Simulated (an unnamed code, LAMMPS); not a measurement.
## Glassy 47SiO2-23SrO-30Li2O (mol %) (119 atoms) in motion

Wanted: a short trajectory of glassy 47SiO2-23SrO-30Li2O (mol %) (119 atoms) with its pair distributions.

Calculated with the unnamed code; Kohn-Sham DFT, r2SCAN, PAW (set soft_2), plane waves.

## Step 1: The starting structure

The cell holds 119 atoms: 20 Si, 10 Sr, 26 Li and 63 O. Its edges and angles: a = 11.438 Å, b = 11.438 Å, c = 11.438 Å, α = 90.0°, β = 90.0°, γ = 90.0°. 119 atoms (20 Si, 10 Sr, 26 Li, 63 O) placed at random at 2.99 g/cm³, melted at 4000 K for 10 ps at fixed volume with the Morse and Coulomb pair potential with partial charges (Pedone, Malavasi, Menziani, Cormack and Segre, J. Phys. Chem. B 110, 11780 (2006)). Quenched from 4000 K to 300 K at 25 K/ps and fixed volume, held 10 ps at zero pressure.

What the set-up can't give: The quench rate of 25 K/ps is many orders above laboratory rates, so the cell is likely richer in defects and strain than a real sample. The starting topology of bonds comes from the classical model. Sampling is at Γ alone, for a cell whose shortest periodic width is 11 Å.

## Step 2: The classical run that made the cell

A classical potential supplies the starting structure, since it reaches far longer times than DFT.

This step: classical MD, Morse and Coulomb pair potential with partial charges (Pedone, Malavasi, Menziani, Cormack and Segre, J. Phys. Chem. B 110, 11780 (2006)) (LAMMPS 22 Jul 2025 - Update 4).

Input file in.lmp:

```
# melt-quench of Si20Sr10Li26O63
units metal
atom_style charge
boundary p p p
region box block 0 11.3458 0 11.3458 0 11.3458
create_box 4 box
mass 1 28.0850   # Si
mass 2 87.6200   # Sr
mass 3 6.9400   # Li
mass 4 15.9990   # O
create_atoms 1 random 20 296163 NULL overlap 1.5 maxtry 2000
create_atoms 2 random 10 296170 NULL overlap 1.5 maxtry 2000
create_atoms 3 random 26 296177 NULL overlap 1.5 maxtry 2000
create_atoms 4 random 63 296184 NULL overlap 1.5 maxtry 2000
pair_style hybrid/overlay pedone 5.5 coul/long 8.0
pair_coeff * * coul/long
pair_coeff 1 4 pedone 0.340554 2.006700 2.100000 1   # Si-O
pair_coeff 2 4 pedone 0.019623 1.886000 3.328330 3   # Sr-O
pair_coeff 3 4 pedone 0.001114 3.429506 2.681360 1   # Li-O
pair_coeff 4 4 pedone 0.042395 1.379316 3.618701 22   # O-O
set type 1 charge 2.4
set type 2 charge 1.2
set type 3 charge 0.6
set type 4 charge -1.2
kspace_style pppm 1.0e-4
neigh_modify delay 0 every 1 check yes
thermo_style custom step time temp pe press density
thermo_modify norm yes
timestep 0.002
thermo 100
min_style cg
minimize 1e-4 1e-4 200 2000
reset_timestep 0
velocity all create 4000 296164 mom yes dist gaussian
# [... 11 lines left out ...]
fix md all nvt temp 4000 300 0.2
run 74000 post no
unfix md
thermo 1666
fix md all npt temp 300 300 0.2 iso 0 0 2
run 5000 post no
unfix md
write_dump all custom glass.dump id type xs ys zs modify sort id
```

On the command line:

```bash
$ lmp -in in.lmp -log none -nocite
```

Numbers of over 12 decimals in the logs are rounded to 6 here.

Output:

```text
LAMMPS (22 Jul 2025 - Update 4)
Created orthogonal box = (0 0 0) to (11.3458 11.3458 11.3458)
Created 20 atoms
Created 10 atoms
Created 26 atoms
Created 63 atoms
PPPM initialization ...
  G vector (1/distance) = 0.37873756
  grid = 12 12 12
  estimated relative force accuracy = 5.6769361e-05
   Step          Time           Temp          PotEng         Press         Density
         0   0              0              0.2767336      904151.84      2.9859616
        98   0.196          0             -11.325998      24016.014      2.9859616
Minimization stats:
  Stopping criterion = energy tolerance
  Energy initial, next-to-last, final =
     0.276733598608947  -11.3251229647824   -11.325998205591
  Force two-norm initial, final = 318.70505 2.0835296
  Iterations, force evaluations = 98 133
   Step          Time           Temp          PotEng         Press         Density
         0   0              4000          -11.325998      68635.069      2.9859616
       500   1              1685.3073     -11.195324      46084.181      2.9859616
      1000   2              1736.2475     -11.176973      58164.936      2.9859616
   Step          Time           Temp          PotEng         Press         Density
      1000   2              1736.2475     -11.176973      58164.936      2.9859616
      1666   3.332          4558.3412     -10.796723      135446.2       2.9859616
      2499   4.998          3893.6987     -10.810769      94218.648      2.9859616
      3332   6.664          3850.3577     -10.836246      122318.7       2.9859616
      4165   8.33           3834.7083     -10.786648      134664.19      2.9859616
      4998   9.996          3843.3166     -10.847142      126524.38      2.9859616
      5831   11.662         3961.4072     -10.907033      119219.47      2.9859616
[... 1 line left out ...]
   Step          Time           Temp          PotEng         Press         Density
[... 12 lines left out ...]
   Step          Time           Temp          PotEng         Press         Density
[... 1 line left out ...]
     81634   163.268        307.81115     -11.411896     -8435.2701      2.9017259
     83300   166.6          286.98743     -11.414689     -3479.8401      2.8874882
     84966   169.932        273.65263     -11.418695      4290.9281      2.9321569
     85000   170            272.43959     -11.416829     -2841.3851      2.9141475
```

## Step 3: Dynamics started at 300 K

Without a thermostat the total energy must stay constant, which tests forces and time step. The time step is 1.0 fs.

Input file input.yaml:

```yaml
crystal:
  lattice:
    - [11.43824, 0.0, 0.0]
    - [0.0, 11.43824, 0.0]
    - [0.0, 0.0, 11.43824]
  atoms:
    - { symbol: Si, position: [0.65973, 0.79138, 0.84851] }
    - { symbol: Si, position: [0.80255, 0.38797, 0.54823] }
    - { symbol: Si, position: [0.882, 0.25342, 0.78173] }
    - { symbol: Si, position: [0.14932, 0.73572, 0.42947] }
    - { symbol: Si, position: [0.42681, 0.13492, 0.54011] }
    - { symbol: Si, position: [0.90582, 0.90526, 0.08322] }
    - { symbol: Si, position: [0.57375, 0.11251, 0.30804] }
    - { symbol: Si, position: [0.44559, 0.49845, 0.87867] }
    - { symbol: Si, position: [0.06397, 0.18593, 0.24157] }
    - { symbol: Si, position: [0.33853, 0.257, 0.91363] }
    - { symbol: Si, position: [0.23627, 0.38809, 0.30895] }
    - { symbol: Si, position: [0.76006, 0.53229, 0.20613] }
    - { symbol: Si, position: [0.92715, 0.6335, 0.03003] }
    - { symbol: Si, position: [0.09017, 0.85319, 0.75807] }
    - { symbol: Si, position: [0.41612, 0.72113, 0.37713] }
    - { symbol: Si, position: [0.0132, 0.08388, 0.6263] }
    - { symbol: Si, position: [0.30767, 0.38943, 0.58272] }
    - { symbol: Si, position: [0.14252, 0.61811, 0.18046] }
    - { symbol: Si, position: [0.75441, 0.03522, 0.9067] }
    - { symbol: Si, position: [0.86906, 0.69892, 0.68937] }
    - { symbol: Sr, position: [0.36036, 0.9661, 0.78745] }
    - { symbol: Sr, position: [0.86413, 0.86862, 0.39455] }
    - { symbol: Sr, position: [0.60161, 0.26832, 0.77309] }
    - { symbol: Sr, position: [0.54631, 0.41554, 0.41398] }
    - { symbol: Sr, position: [0.3935, 0.68398, 0.65873] }
    - { symbol: Sr, position: [0.62843, 0.83626, 0.20096] }
    - { symbol: Sr, position: [0.82208, 0.27222, 0.08507] }
    - { symbol: Sr, position: [0.65101, 0.9201, 0.58999] }
    - { symbol: Sr, position: [0.4097, 0.72494, 0.02306] }
    - { symbol: Sr, position: [0.13809, 0.05062, 0.97956] }
    - { symbol: Li, position: [0.68489, 0.49818, 0.94884] }
    - { symbol: Li, position: [0.22864, 0.91514, 0.55963] }
    - { symbol: Li, position: [0.17027, 0.66892, 0.90348] }
    - { symbol: Li, position: [0.79958, 0.09172, 0.26153] }
    - { symbol: Li, position: [0.19916, 0.45154, 0.83843] }
    - { symbol: Li, position: [0.19149, 0.03803, 0.42604] }
    - { symbol: Li, position: [0.69755, 0.64867, 0.4584] }
    - { symbol: Li, position: [0.55894, 0.38027, 0.09639] }
    - { symbol: Li, position: [0.61653, 0.54946, 0.66034] }
    - { symbol: Li, position: [0.13242, 0.92162, 0.27015] }
    - { symbol: Li, position: [0.17094, 0.22762, 0.69821] }
    - { symbol: Li, position: [0.80102, 0.28401, 0.32138] }
    - { symbol: Li, position: [0.07319, 0.29757, 0.50026] }
    - { symbol: Li, position: [0.48486, 0.0404, 0.03295] }
    - { symbol: Li, position: [0.18634, 0.83036, 0.04053] }
    - { symbol: Li, position: [0.8089, 0.12131, 0.46268] }
    - { symbol: Li, position: [0.3667, 0.18534, 0.17251] }
    - { symbol: Li, position: [0.98961, 0.45301, 0.34793] }
    - { symbol: Li, position: [0.91379, 0.59589, 0.47798] }
    - { symbol: Li, position: [0.36047, 0.94483, 0.17348] }
    - { symbol: Li, position: [0.07363, 0.32879, 0.98979] }
    - { symbol: Li, position: [0.47597, 0.5425, 0.18778] }
    - { symbol: Li, position: [0.05968, 0.4847, 0.58112] }
    - { symbol: Li, position: [0.57715, 0.18679, 0.07667] }
    - { symbol: Li, position: [0.9595, 0.47972, 0.81759] }
    - { symbol: Li, position: [0.30622, 0.4311, 0.09349] }
    - { symbol: O, position: [0.10294, 0.13441, 0.53809] }
    - { symbol: O, position: [0.74321, 0.27484, 0.48212] }
    - { symbol: O, position: [0.41208, 0.19852, 0.00736] }
    - { symbol: O, position: [0.09851, 0.86822, 0.43974] }
    - { symbol: O, position: [0.19627, 0.49889, 0.23347] }
    - { symbol: O, position: [0.41263, 0.8062, 0.26652] }
    - { symbol: O, position: [0.80189, 0.73944, 0.5688] }
    - { symbol: O, position: [0.11562, 0.84594, 0.88573] }
    - { symbol: O, position: [0.7115, 0.49118, 0.52116] }
    - { symbol: O, position: [0.56351, 0.53765, 0.82496] }
    - { symbol: O, position: [0.80249, 0.33853, 0.68791] }
    - { symbol: O, position: [0.08145, 0.98896, 0.70855] }
    - { symbol: O, position: [0.20765, 0.8038, 0.70309] }
    - { symbol: O, position: [0.6717, 0.02491, 0.36685] }
    - { symbol: O, position: [0.86626, 0.99603, 0.97686] }
    - { symbol: O, position: [0.6485, 0.21386, 0.23861] }
    - { symbol: O, position: [0.63107, 0.48607, 0.20888] }
    - { symbol: O, position: [0.37169, 0.25516, 0.57914] }
    - { symbol: O, position: [0.81613, 0.93294, 0.1859] }
    - { symbol: O, position: [0.65048, 0.06727, 0.98653] }
    - { symbol: O, position: [0.12088, 0.30064, 0.30527] }
    - { symbol: O, position: [0.53882, 0.80917, 0.77516] }
    [... 35 atom lines left out ...]
    - { symbol: O, position: [0.29259, 0.73684, 0.45906] }
    - { symbol: O, position: [0.14778, 0.70939, 0.29071] }
    - { symbol: O, position: [0.88955, 0.76942, 0.03876] }
    - { symbol: O, position: [0.72307, 0.92595, 0.82958] }
    - { symbol: O, position: [0.49914, 0.05152, 0.21412] }
    - { symbol: O, position: [0.98398, 0.19816, 0.71317] }
kpoints:
  mp_grid: { grid: [1, 1, 1] }
hamiltonian:
  xc: r2scan
scf:
  occupations: { method: gaussian, width: 0.025 }
output:
  forces: true
  stress: true
md:
  timestep: 1.0
  n_steps: 85
  ensemble: nve
  temperature: 300
  initial_velocities: maxwell_boltzmann
  seed: 2854
```

On the command line:

```bash
$ dft run input.yaml --threads 4 --pin off --max-ram 8192MiB --backend cpu --events-out ev --progress --plain --runs-dir out
```

Output:

```text
Warning: md: disabling space-group detection — thermal motion breaks the input geometry's symmetry, so no spatial operation reduces the k-mesh or symmetrises the density; time reversal is kept, so that k and −k are solved as one point where they differ and the mesh holds both, and exact exchange and, on two spinor components, a DFT+U term hold to it where the run has them: [...]
Warning: output.stress: scf.convergence.dr2_threshold = 1e-7 eV (the SCF's general default) is looser than the 1.08e-8 eV advised for a printed stress (1e-10 eV for each atom of the cell: 119, of which 108 are counted). What an SCF threshold leaves in a stress goes as its square root, and in the free energy as the threshold itself, and one threshold admits the most on a small cell: [...]
Engine: dft, aarch64-unknown-linux-gnu
Pseudopotentials: kind: paw
Pseudopotential: Si, paw, valence charge 4, recommended cutoff 500 eV (meta_gga), Si.paw
Pseudopotential: Sr, paw, valence charge 10, recommended cutoff 500 eV (meta_gga), Sr.paw
Pseudopotential: Li, paw, valence charge 3, recommended cutoff 500 eV (meta_gga), Li.paw
Pseudopotential: O, paw, valence charge 6, recommended cutoff 500 eV (meta_gga), O.paw
Functional definition: r2SCAN
  parameter k0 = 0.174
  parameter k1 = 0.065
  parameter a1 = 4.9479
  exchange = r2scan_x(k0 = k0, k1 = k1, a1 = a1)
  correlation = r2scan_c
Crystal: 119 atoms, lattice volume = 1496.503 Å³
Basis set: ecut = 500 eV, 37993 PW (Γ), exchange–correlation on 360×360×360 points (64 copies of the dense FFT grid, shifted against one another)
Bands: 437, of which v1, the nominal top of the filled ones, is band 318 counted from 1 (317 counted from 0)
Symmetry: 1 space group operations
k-points: 1
Non-local potential: Si, projectors of the file, l = 0: 2, l = 1: 2, l = 2: 2
Non-local potential: Sr, projectors of the file, l = 0: 3, l = 1: 2, l = 2: 2
Non-local potential: Li, projectors of the file, l = 0: 3, l = 1: 2, l = 2: 1
Non-local potential: O, projectors of the file, l = 0: 2, l = 1: 2, l = 2: 1
PAW form: soft (Blöchl's): semilocal exchange-correlation on the pseudo side does not see the compensation charge
PAW frozen core: Si, regenerated for the run's functional (the file was generated under x = pbe(κ = 0.804, μ = 0.219515), c = pbe(β = 0.066725))
PAW frozen core: Sr, regenerated for the run's functional (the file was generated under x = pbe(κ = 0.804, μ = 0.219515), c = pbe(β = 0.066725))
PAW frozen core: O, regenerated for the run's functional (the file was generated under x = pbe(κ = 0.804, μ = 0.219515), c = pbe(β = 0.066725))
PAW one-centre angular grid: Si, 302 points (default); XC on 160 Gauss nodes
PAW one-centre angular grid: Sr, 302 points (default); XC on 160 Gauss nodes
PAW one-centre angular grid: Li, 302 points (default); XC on 327 of its mesh's 2665 points in the sphere
PAW one-centre angular grid: O, 302 points (default); XC on 160 Gauss nodes
Initial density: superposition of atomic densities (neutral atoms: chi_scale 0, normalization atom), corrected by the library's trained network
Initial wavefunctions: pseudopotential atomic-orbital guess
Functional: x = r2scan, c = r2scan; τ floored in thin density (d = 2e-4 eV/Å³)
SCF iter   1: F=—  HF=-89638.896908 eV  |F-HF|=—  |Δ(HF+E_count)|=         —  Δρ=7.61e-3  dr2=1.01e0  dr2_τ=7.05e0  ethr=1.77e-3  ⟨swp⟩=8.0  Hψ=2397  notcnv=0  defer=49
preconditioner: auto → Resta (q_TF=auto, 2.366 Å⁻¹)  ε∞=3.0  [insulator: Δε(μ)=3.806 eV  Ē_g=16.304 eV  σ=0.025 eV  W_gap=1.00  n_scr=340 (ndim 8)  ℏωp=22.8 eV  f_vac=0.064  D(μ)=0.00/eV (n_scr^D=0)  ε∞_Penn≈3.0]
SCF iter   2: F=—  HF=-89642.114322 eV  |F-HF|=—  |Δ(HF+E_count)|=    3.22e0  Δρ=4.60e-3  dr2=2.01e-1  dr2_τ=2.74e-2  ethr=1.59e-4  ⟨swp⟩=3.0  Hψ=793  notcnv=0  defer=115
[...]
md step    15: t =    15.00 fs  T =   506.0 K  F+E_penalty+E_count = -89645.24883834 eV  E_kin = 7.718457 eV  conserved = -89637.53038180 eV  P_inst = -5.7809 GPa  (4 SCF iters)
md step    17: t =    17.00 fs  T =   480.3 K  F+E_penalty+E_count = -89644.85307189 eV  E_kin = 7.325229 eV  conserved = -89637.52784245 eV  P_inst = -6.3926 GPa  (3 SCF iters)
md step    19: t =    19.00 fs  T =   466.2 K  F+E_penalty+E_count = -89644.63855251 eV  E_kin = 7.111383 eV  conserved = -89637.52716971 eV  P_inst = -6.7721 GPa  (3 SCF iters)
md step    21: t =    21.00 fs  T =   466.5 K  F+E_penalty+E_count = -89644.64393462 eV  E_kin = 7.115682 eV  conserved = -89637.52825275 eV  P_inst = -6.8973 GPa  (4 SCF iters)
md step    23: t =    23.00 fs  T =   476.7 K  F+E_penalty+E_count = -89644.80127587 eV  E_kin = 7.271027 eV  conserved = -89637.53024855 eV  P_inst = -6.7499 GPa  (3 SCF iters)
md step    25: t =    25.00 fs  T =   488.9 K  F+E_penalty+E_count = -89644.98945913 eV  E_kin = 7.457484 eV  conserved = -89637.53197475 eV  P_inst = -6.3283 GPa  (4 SCF iters)
[...]
md step    77: t =    77.00 fs  T =   493.9 K  F+E_penalty+E_count = -89645.06178915 eV  E_kin = 7.533349 eV  conserved = -89637.52844008 eV  P_inst = -1.2293 GPa  (4 SCF iters)
md step    79: t =    79.00 fs  T =   468.2 K  F+E_penalty+E_count = -89644.66630679 eV  E_kin = 7.140862 eV  conserved = -89637.52544441 eV  P_inst = -1.7263 GPa  (3 SCF iters)
md step    81: t =    81.00 fs  T =   467.5 K  F+E_penalty+E_count = -89644.65616333 eV  E_kin = 7.130589 eV  conserved = -89637.52557408 eV  P_inst = -2.2697 GPa  (4 SCF iters)
md step    83: t =    83.00 fs  T =   491.1 K  F+E_penalty+E_count = -89645.01909811 eV  E_kin = 7.490382 eV  conserved = -89637.52871600 eV  P_inst = -2.8048 GPa  (3 SCF iters)
md step    85: t =    85.00 fs  T =   526.2 K  F+E_penalty+E_count = -89645.55932080 eV  E_kin = 8.026369 eV  conserved = -89637.53295211 eV  P_inst = -3.2473 GPa  (9 SCF iters)
[...]
SCF 87 converged in 2 iterations: F = -89645.559321 eV  dr2 = 3.41e-9
SCF converged after 2 iterations
Free energy (F): -89645.559321 eV
Harris-Foulkes:  -89645.559321 eV  (|F-HF|=1.67e-9)
Internal energy: -89645.559321 eV  (E = F + TS)
E sigma→0 (E₀):  -89645.559321 eV
Fermi energy:    6.293259 eV
--- Per-component energies (eV) ---
  E_band       = -4856.495979
  E_kinetic    = 15188.740179
  E_local      = -37777.664318  (includes V_loc(G=0)·N_el)
  E_nonlocal   = 4591.609764
  E_hartree    = 12866.919213
  E_xc         = -7642.020601
  E_vxc        = -9967.756580  (∫ρ·V_xc dr)
  E_paw        = -48220.562706  (= ΣΔE_a)
  E_vpaw       = -3244.730782  (= ΣTr[D̂ρ^β])
  E_aug_tail   = 0.063035  (compensation charges beyond the density's cutoff)
  E_vtau       = 619.404181  (kinetic-family band-sum trace: ∫τ·v_τ [+ j·A + Jᵃ·Aᵃ] dr)
  E_ewald      = -28647.642584
  E_core_change = -5.001302  (= ΣΔE_core)
  E_smearing   = -0.000000  (= −TS)
  E_closure    = 0.000000  (closes the sum)
  Σ components = -89645.559321   (vs F -89645.559321, Δ=0.00e0)
--- Forces (eV/Å), atoms counted from 1 ---
  atom   1  Si     0.48407090    -1.82513231     0.80207485
  atom   2  Si     1.02116485     0.79580185     2.03543552
  atom   3  Si     0.17212410     0.51618707    -0.62906968
  atom   4  Si     0.76081767    -0.78918900    -0.62276454
  atom   5  Si    -1.01145319    -0.98451232    -1.28207526
  atom   6  Si    -0.90646440    -2.34879817    -0.43163830
  atom   7  Si    -1.37466242     1.13672541    -0.21615028
  atom   8  Si     0.07785096     0.20942339    -1.35030846
  atom   9  Si     0.98855358     0.98640760     0.63091117
  atom  10  Si     1.46186892    -0.30122755    -0.24090920
  atom  11  Si     1.24583872    -1.40724894     1.17260345
  atom  12  Si    -1.11564489     0.47539042    -1.28565967
  atom  13  Si     0.73887401     1.45818339     0.05610990
  atom  14  Si    -1.23162229    -0.34446736     1.89173442
[...]
atom 118  O      1.47986279    -0.25211819     0.23530295
  atom 119  O     -1.24589771     1.75507631     0.33340692
  max |Σ_I F_I| component: 2.20e-4 eV/Å
--- Stress (GPa, compression-positive) ---
       -5.551993      -0.160712      -0.844008
       -0.160717      -2.210018       0.703355
       -0.843995       0.703365      -3.712940
  P = ⅓ Tr σ = -3.8250 GPa (-38.250 kbar)
--- MD trajectory: 85 steps, t = 0.0 → 85.0 fs ---
  final state: T = 526.2 K   F+E_penalty+E_count = -89645.55932080 eV   E_kin = 8.026369 eV
  conserved energy: peak-to-peak 2.172e-2 eV (1.825e-4 eV/atom) over 85.0 fs
```

The job ended after 51 min (4 threads of Arm Neoverse V1, shared host; peak memory 4.5 GiB).

The program notes that the SCF threshold is loose for the stress and it switched symmetry off.

The trajectory, sampled:

| time (fs) | T (K) | potential (meV/atom) | conserved (meV/atom) |
| --- | --- | --- | --- |
| 0.0 | 300 | 0.0 | 0.00 |
| 6.0 | 457 | -20.3 | -0.15 |
| 11.0 | 549 | -32.1 | -0.16 |
| 17.0 | 480 | -23.2 | -0.08 |
| 23.0 | 477 | -22.7 | -0.10 |
| 28.0 | 498 | -25.5 | -0.12 |
| 34.0 | 496 | -25.2 | -0.09 |
| 40.0 | 537 | -30.5 | -0.12 |
| 45.0 | 553 | -32.5 | -0.13 |
| 51.0 | 514 | -27.5 | -0.11 |
| 57.0 | 474 | -22.3 | -0.09 |
| 62.0 | 521 | -28.5 | -0.12 |
| 68.0 | 588 | -37.0 | -0.13 |
| 74.0 | 552 | -32.5 | -0.14 |
| 79.0 | 468 | -21.6 | -0.06 |
| 85.0 | 526 | -29.1 | -0.12 |

Mean square displacement from the first frame to the last: Si 0.053 Å², Sr 0.087 Å², Li 0.25 Å², O 0.090 Å².

Mean square displacement against time lag:

| time lag (fs) | Li (Å²) | O (Å²) | Si (Å²) | Sr (Å²) |
| --- | --- | --- | --- | --- |
| 1.0 | 1.7e-4 | 7.4e-5 | 5.3e-5 | 1.6e-5 |
| 4.0 | 0.00271 | 0.00117 | 8.5e-4 | 2.6e-4 |
| 6.0 | 0.00609 | 0.00258 | 0.00187 | 5.7e-4 |
| 9.0 | 0.0136 | 0.00554 | 0.00400 | 0.00129 |
| 13.0 | 0.0275 | 0.0105 | 0.00757 | 0.00268 |
| 16.0 | 0.0403 | 0.0145 | 0.0104 | 0.00405 |
| 18.0 | 0.0496 | 0.0172 | 0.0123 | 0.00511 |
| 22.0 | 0.0692 | 0.0223 | 0.0156 | 0.00757 |
| 25.0 | 0.0842 | 0.0259 | 0.0175 | 0.00971 |
| 27.0 | 0.0940 | 0.0282 | 0.0186 | 0.0113 |
| 30.0 | 0.108 | 0.0317 | 0.0199 | 0.0138 |
| 34.0 | 0.126 | 0.0366 | 0.0214 | 0.0175 |
| 37.0 | 0.138 | 0.0405 | 0.0227 | 0.0206 |
| 39.0 | 0.146 | 0.0432 | 0.0237 | 0.0227 |
| 43.0 | 0.160 | 0.0486 | 0.0261 | 0.0273 |

Over the second half of 85 fs the temperature averages 524 K with swings of 40 K r.m.s. The conserved energy stays within 0.18 meV/atom, peak to peak. From first frame to last Li has the largest mean square displacement, 0.25 Å² at the end; the farthest move is 1.27 Å. The mean temperature of 524 K lies well off the 300 K of the input: without a thermostat, the energy that the start releases heats the cell. The count of bonds goes from 240 in the first frame to 239 in the last, by one set of cutoffs: 12 pairs passed out of them and 11 came within. The run spans 0.09 ps, too short for its means to be equilibrium values.

(Continued in part 2 of 3.)

[Logs are printed without paths, hosts, clocks, repeated set-up lines and the standing remarks that a program may print on its own settings, such as how far it seeks lower states.]

[Hosts, paths, dates, database ids (printed as entryN), source tags and the programs' standing remarks are cut or masked in the printed files.]
